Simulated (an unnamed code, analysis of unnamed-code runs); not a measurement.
## Migration in RbIO3 (R3m): V_O hop (3.2 Å), charge 0

How high is the barrier when O changes place in RbIO3 (R3m)? The case: V_O hop (3.2 Å), charge 0, in a cell of 60 host atoms with 1 O taken out.

Program: the unnamed code. Level of theory: plane-wave PAW DFT, PBEsol; nudged elastic band between two relaxed defect structures. Results are calculated unless marked as measured.

## Step 1: The structure

The cell holds 59 atoms: 12 Rb, 12 I and 35 O. Its edges and angles: a = 10.058 Å, b = 10.058 Å, c = 12.619 Å, α = 71.7°, β = 71.7°, γ = 65.8°. It derives from RbIO3 (space group R3m). Nearest the centre at fractional (0.519, 0.539, 0.611): O54 at 1.60 Å, I41 at 1.63 Å, O44 at 2.53 Å, Rb5 at 2.68 Å, Rb32 at 2.86 Å, O47 at 2.95 Å, I12 at 3.19 Å, O53 at 3.36 Å.

The cell's shortest repeat is 10.1 Å.

## Step 2: Relaxation of the start point, charge 0

A barrier is counted from a minimum, so both ends are relaxed first. Small random displacements break the symmetry of the ideal sites, so that the defect can distort if it gains by it.

File q0.start/input.yaml:

```yaml
crystal:
  lattice:
    - [-3.15487098, 5.46439688, 7.83266062]
    - [6.30974197, 5.0e-08, 7.83266065]
    - [6.30974197, 10.92879367, -7.0e-08]
  atoms:
    - { symbol: Rb, position: [0.25717689, 0.25717689, 0.37141155] }
    - { symbol: Rb, position: [0.25717689, 0.59051023, 0.03807822] }
    - { symbol: Rb, position: [0.25717689, 0.92384356, 0.20474489] }
    - { symbol: Rb, position: [0.75717689, 0.09051023, 0.28807822] }
    - { symbol: Rb, position: [0.75717689, 0.42384356, 0.45474489] }
    - { symbol: Rb, position: [0.75717689, 0.75717689, 0.12141155] }
    - { symbol: I, position: [0.00137514, 0.00137514, 0.49931243] }
    - { symbol: I, position: [0.00137514, 0.33470847, 0.1659791] }
    - { symbol: I, position: [0.00137514, 0.6680418, 0.33264576] }
    - { symbol: I, position: [0.50137514, 0.1680418, 0.08264576] }
    - { symbol: I, position: [0.50137514, 0.50137514, 0.24931243] }
    - { symbol: I, position: [0.50137514, 0.83470847, 0.4159791] }
    - { symbol: O, position: [0.29807867, 0.26011997, 0.11045034] }
    - { symbol: O, position: [0.29807867, 0.59345331, 0.27711701] }
    - { symbol: O, position: [0.29807867, 0.92678664, 0.44378367] }
    - { symbol: O, position: [0.79807867, 0.09345331, 0.02711701] }
    - { symbol: O, position: [0.79807867, 0.42678664, 0.19378367] }
    - { symbol: O, position: [0.79807867, 0.76011997, 0.36045034] }
    - { symbol: O, position: [0.01960965, 0.20525566, 0.30454916] }
    - { symbol: O, position: [0.01960965, 0.538589, 0.47121583] }
    - { symbol: O, position: [0.01960965, 0.87192233, 0.13788249] }
    - { symbol: O, position: [0.51960965, 0.038589, 0.22121583] }
    - { symbol: O, position: [0.51960965, 0.37192233, 0.38788249] }
    - { symbol: O, position: [0.51960965, 0.70525566, 0.05454916] }
    - { symbol: O, position: [0.01960965, 0.20525566, 0.08301818] }
    - { symbol: O, position: [0.01960965, 0.538589, 0.24968485] }
    - { symbol: O, position: [0.01960965, 0.87192233, 0.41635152] }
    - { symbol: O, position: [0.51960965, 0.038589, -0.00031515] }
    - { symbol: O, position: [0.51960965, 0.37192233, 0.16635152] }
    - { symbol: O, position: [0.51960965, 0.70525566, 0.33301818] }
    - { symbol: Rb, position: [0.25717689, 0.25717689, 0.87141155] }
    - { symbol: Rb, position: [0.25717689, 0.59051023, 0.53807822] }
    - { symbol: Rb, position: [0.25717689, 0.92384356, 0.70474489] }
    - { symbol: Rb, position: [0.75717689, 0.09051023, 0.78807822] }
    - { symbol: Rb, position: [0.75717689, 0.42384356, 0.95474489] }
    - { symbol: Rb, position: [0.75717689, 0.75717689, 0.62141155] }
    - { symbol: I, position: [0.00137514, 0.00137514, 0.99931243] }
    - { symbol: I, position: [0.00137514, 0.33470847, 0.6659791] }
    - { symbol: I, position: [0.00137514, 0.6680418, 0.83264576] }
    - { symbol: I, position: [0.50137514, 0.1680418, 0.58264576] }
    - { symbol: I, position: [0.50137514, 0.50137514, 0.74931243] }
    - { symbol: I, position: [0.50137514, 0.83470847, 0.9159791] }
    - { symbol: O, position: [0.29807867, 0.26011997, 0.61045034] }
    - { symbol: O, position: [0.29807867, 0.59345331, 0.77711701] }
    - { symbol: O, position: [0.29807867, 0.92678664, 0.94378367] }
    - { symbol: O, position: [0.79807867, 0.09345331, 0.52711701] }
    - { symbol: O, position: [0.79807867, 0.42678664, 0.69378367] }
    - { symbol: O, position: [0.79807867, 0.76011997, 0.86045034] }
    - { symbol: O, position: [0.01960965, 0.20525566, 0.80454916] }
    - { symbol: O, position: [0.01960965, 0.538589, 0.97121583] }
    - { symbol: O, position: [0.01960965, 0.87192233, 0.63788249] }
    - { symbol: O, position: [0.51960965, 0.038589, 0.72121583] }
    - { symbol: O, position: [0.51960965, 0.37192233, 0.88788249] }
    - { symbol: O, position: [0.51960965, 0.70525566, 0.55454916] }
    - { symbol: O, position: [0.01960965, 0.20525566, 0.58301818] }
    - { symbol: O, position: [0.01960965, 0.538589, 0.74968485] }
    - { symbol: O, position: [0.01960965, 0.87192233, 0.91635152] }
    - { symbol: O, position: [0.51960965, 0.038589, 0.49968485] }
    - { symbol: O, position: [0.51960965, 0.70525566, 0.83301818] }
basis:
  ecutwfc: 420
  xc_grid: 2
hamiltonian:
  xc: pbesol
kpoints:
  mp_grid: { grid: [1, 1, 1], shift: [0.25, 0.25, 0.25] }
scf:
  occupations: { method: fixed }
  max_iter: 150
output:
  forces: true
relax:
  f_tol: 0.02
  max_steps: 70
  random_displacement: { amplitude: 0.03, seed: 203 }
```

On the command line:

```
> dft run input.yaml --threads 32 --pin off --max-ram 84787MiB --backend cuda --events-out ev --progress --plain --runs-dir out --max-vram 78GiB
```

Log:

```text
[... repeated set-up lines and file paths are left out, and long positions are rounded to six places ...]
[...]
Engine: dft, aarch64-unknown-linux-gnu
[...]
Pseudopotential: Rb, paw, valence charge 9, recommended cutoff 420 eV (normal), Rb.paw
Pseudopotential: I, paw, valence charge 17, recommended cutoff 420 eV (normal), I.paw
Pseudopotential: O, paw, valence charge 6, recommended cutoff 420 eV (normal), O.paw
Functional definition: PBEsol
[...]
Crystal: 59 atoms, lattice volume = 1080.247 Å³
Basis set: ecut = 420 eV, 21113 PW (Γ), exchange–correlation on 144×144×180 points (8 copies of the dense FFT grid, shifted against one another)
Bands: 320, of which v1, the nominal top of the filled ones, is band 261 counted from 1 (260 counted from 0)
[...]
SCF iter   2: F=—  HF=-147389.069415 eV  |F-HF|=—  |Δ(HF+E_count)|=   3.92e-1  Δρ=3.57e-3  dr2=1.01e-1  ethr=3.08e-4  ⟨swp⟩=3.0  Hψ=530  notcnv=0  defer=57
[...]
SCF iter   8: F=-147389.050964 eV  HF=-147389.050964 eV  |F-HF|=1.67e-7  |Δ(HF+E_count)|=   2.83e-6  Δρ=1.54e-5  dr2=3.04e-6  ethr=1.92e-9  ⟨swp⟩=4.0  Hψ=1041  notcnv=0
SCF 1 converged in 8 iterations: F = -147389.050964 eV  dr2 = 3.04e-6
[...]
relax step   1: F+E_penalty+E_count = -147389.05096376 eV  Δ(F+E_penalty+E_count) = +0.000e0 eV  max|allowed force component| = 1.741e0 eV/Å  Δτ_max = 0.0000 Å  (8 SCF iters, dr2 threshold 1.00e-5 eV, [...]
[... the SCF cycles and remarks between the steps are left out from here to the last step ...]
relax step   9: F+E_penalty+E_count = -147389.73181227 eV  Δ(F+E_penalty+E_count) = +8.343e-4 eV  max|allowed force component| = 5.587e-2 eV/Å  Δτ_max = 0.0215 Å  (8 SCF iters, dr2 threshold 4.07e-7 e [...]
[...]
relax step  10: F+E_penalty+E_count = -147389.73322384 eV  Δ(F+E_penalty+E_count) = -5.773e-4 eV  max|allowed force component| = 1.341e-2 eV/Å  Δτ_max = 0.0108 Å  (8 SCF iters, accepted)
[...]
```

The job ended after 6 s (1 × NVIDIA GB200 with 32 threads of Arm Neoverse V2, shared host; peak memory 1.4 GiB; 24 s of CPU time).

The steps of the relaxation:

| step | energy less that of the first step (eV) | largest force component (eV/Å) |
| --- | --- | --- |
| 1 | 0.0000 | 1.7407 |
| 3 | -0.6350 | 0.2292 |
| 5 | -0.6714 | 0.0611 |
| 7 | -0.6747 | 0.0950 |
| 9 | -0.6808 | 0.0559 |
| 10 | -0.6823 | 0.0134 |

Relaxation steps 7, 9 were tried and not accepted.

The atoms that moved most (Å, from the sites as typed, ahead of the random displacement, the mean shift of all atoms taken out):

| atom | dx | dy | dz | length |
| --- | --- | --- | --- | --- |
| O44 | -0.107 | -0.129 | -0.168 | 0.238 |
| I41 | -0.144 | -0.079 | -0.145 | 0.220 |
| O52 | 0.127 | 0.070 | 0.156 | 0.213 |
| O47 | -0.157 | -0.069 | -0.116 | 0.207 |
| O43 | 0.108 | 0.059 | 0.140 | 0.187 |
| O55 | -0.148 | 0.059 | 0.072 | 0.175 |
| O53 | -0.113 | 0.003 | -0.133 | 0.175 |
| Rb5 | -0.059 | -0.056 | 0.140 | 0.161 |

Neighbours of O54 at the end:

| atom | distance (Å) |
| --- | --- |
| I12 | 1.841 |
| I41 | 2.723 |
| O30 | 2.794 |
| O15 | 2.799 |
| Rb36 | 3.013 |
| Rb5 | 3.112 |
| O18 | 3.173 |
| Rb33 | 3.194 |

This step gave:

```
free energy                                                                                       : -147389.7332 eV
r.m.s. move of the farther half of the atoms                                                      : 0.06134 Å
largest move from the ideal geometry of this structure, a common shift of the far atoms taken out : 0.2514 Å
```

The relaxation gained 0.682 eV and ended with a largest force component of 0.013 eV/Å.

## Step 3: Relaxation of the end point, charge 0

The end point is relaxed in the same cell and settings, so that the two energies compare. Atoms more than 3.2 Å from the middle of the hop start where the first relaxation left them, the nearer ones on or close to their ideal places, with small random displacements.

File q0.end/input.yaml:

```yaml
crystal:
  lattice:
    - [-3.15487098, 5.46439688, 7.83266062]
    - [6.30974197, 5.0e-08, 7.83266065]
    - [6.30974197, 10.92879367, -7.0e-08]
  atoms:
    - { symbol: Rb, position: [0.26072396, 0.2575518, 0.3678631] }
    - { symbol: Rb, position: [0.26304266, 0.58839499, 0.03123049] }
[... 2 atom lines left out ...]
    - { symbol: Rb, position: [0.75717689, 0.42384356, 0.45474489] }
[... 6 atom lines left out ...]
    - { symbol: I, position: [0.50137514, 0.83470847, 0.4159791] }
[... 10 atom lines left out ...]
    - { symbol: O, position: [0.52271037, 0.37603494, 0.38940509] }
[... 6 atom lines left out ...]
    - { symbol: O, position: [0.52330771, 0.71042059, 0.32269222] }
[... 1 atom line left out ...]
    - { symbol: Rb, position: [0.25717689, 0.59051023, 0.53807822] }
[... 3 atom lines left out ...]
    - { symbol: Rb, position: [0.74925662, 0.74832627, 0.62503007] }
[... 4 atom lines left out ...]
    - { symbol: I, position: [0.50137514, 0.50137514, 0.74931243] }
[... 2 atom lines left out ...]
    - { symbol: O, position: [0.29807867, 0.59345331, 0.77711701] }
[... 2 atom lines left out ...]
    - { symbol: O, position: [0.79807867, 0.42678664, 0.69378367] }
[... 5 atom lines left out ...]
    - { symbol: O, position: [0.52028341, 0.35328674, 0.88734312] }
    - { symbol: O, position: [0.518266, 0.373403, 0.668435] }
[... 4 atom lines left out ...]
    - { symbol: O, position: [0.51517409, 0.71396895, 0.83533729] }
basis:
  ecutwfc: 420
  xc_grid: 2
hamiltonian:
  xc: pbesol
kpoints:
  mp_grid: { grid: [1, 1, 1], shift: [0.25, 0.25, 0.25] }
scf:
  occupations: { method: fixed }
  max_iter: 150
output:
  forces: true
relax:
  f_tol: 0.02
  max_steps: 70
  random_displacement: { amplitude: 0.01, seed: 203 }
```

Log:

```text
[...]
Crystal: 59 atoms, lattice volume = 1080.247 Å³
Basis set: ecut = 420 eV, 21113 PW (Γ), exchange–correlation on 144×144×180 points (8 copies of the dense FFT grid, shifted against one another)
Bands: 320, of which v1, the nominal top of the filled ones, is band 261 counted from 1 (260 counted from 0)
[...]
SCF iter   2: F=—  HF=-147388.737136 eV  |F-HF|=—  |Δ(HF+E_count)|=   4.09e-1  Δρ=3.66e-3  dr2=1.16e-1  ethr=3.22e-4  ⟨swp⟩=3.0  Hψ=529  notcnv=0  defer=57
[...]
SCF iter   8: F=-147388.714443 eV  HF=-147388.714442 eV  |F-HF|=3.96e-7  |Δ(HF+E_count)|=   3.69e-6  Δρ=1.79e-5  dr2=4.14e-6  ethr=1.92e-9  ⟨swp⟩=4.0  Hψ=1032  notcnv=0
SCF 1 converged in 8 iterations: F = -147388.714443 eV  dr2 = 4.14e-6
[...]
relax step   1: F+E_penalty+E_count = -147388.71444261 eV  Δ(F+E_penalty+E_count) = +0.000e0 eV  max|allowed force component| = 1.851e0 eV/Å  Δτ_max = 0.0000 Å  (8 SCF iters, dr2 threshold 1.00e-5 eV, [...]
[...]
relax step   9: F+E_penalty+E_count = -147389.61286810 eV  Δ(F+E_penalty+E_count) = -4.498e-4 eV  max|allowed force component| = 2.735e-2 eV/Å  Δτ_max = 0.0246 Å  (8 SCF iters, dr2 threshold 7.76e-7 e [...]
[...]
relax step  10: F+E_penalty+E_count = -147389.61324423 eV  Δ(F+E_penalty+E_count) = -3.761e-4 eV  max|allowed force component| = 1.670e-2 eV/Å  Δτ_max = 0.0167 Å  (8 SCF iters, accepted)
[...]
```

Elapsed: 6.6 s, on 1 × NVIDIA GB200 with 32 threads; peak memory 1.4 GiB.

Relaxation path:

| step | energy less that of the first step (eV) | largest force component (eV/Å) |
| --- | --- | --- |
| 1 | 0.0000 | 1.8510 |
| 3 | -0.8301 | 0.2562 |
| 5 | -0.8878 | 0.1588 |
| 7 | -0.8971 | 0.0374 |
| 9 | -0.8984 | 0.0274 |
| 10 | -0.8988 | 0.0167 |

The atoms that moved most (Å, from the sites as typed, ahead of the random displacement):

| atom | dx | dy | dz | length |
| --- | --- | --- | --- | --- |
| O30 | -0.010 | 0.203 | -0.237 | 0.312 |
| Rb36 | 0.018 | 0.096 | 0.271 | 0.288 |
| Rb33 | 0.266 | -0.079 | 0.078 | 0.288 |
| O53 | 0.096 | -0.127 | 0.206 | 0.261 |
| O54 | -0.018 | -0.176 | 0.189 | 0.259 |
| I12 | -0.008 | 0.162 | -0.165 | 0.231 |
| O28 | 0.014 | -0.205 | 0.100 | 0.229 |
| O55 | 0.191 | -0.061 | -0.074 | 0.214 |

Neighbours of O54 at the end:

| atom | distance (Å) |
| --- | --- |
| I41 | 1.833 |
| I40 | 2.748 |
| O44 | 2.788 |
| O53 | 2.808 |
| Rb5 | 2.960 |
| Rb32 | 3.081 |
| O47 | 3.165 |
| O43 | 3.274 |
| O52 | 3.300 |

Numbers from this step:

* free energy: -147389.6132 eV
* r.m.s. move of the farther half of the atoms: 0.08044 Å
* largest move from the ideal geometry of this structure, a common shift of the far atoms taken out: 0.2829 Å

The relaxation gained 0.899 eV and ended with a largest force component of 0.017 eV/Å. The end lies 0.120 eV above the start.

(Continued in part 2 of 3.)

[Logs are printed without paths, hosts, clocks, repeated set-up lines and the standing remarks that a program may print on its own settings, such as how far it seeks lower states.]

[Hosts, paths, dates, database ids (printed as entryN), source tags and the programs' standing remarks are cut or masked in the printed files.]
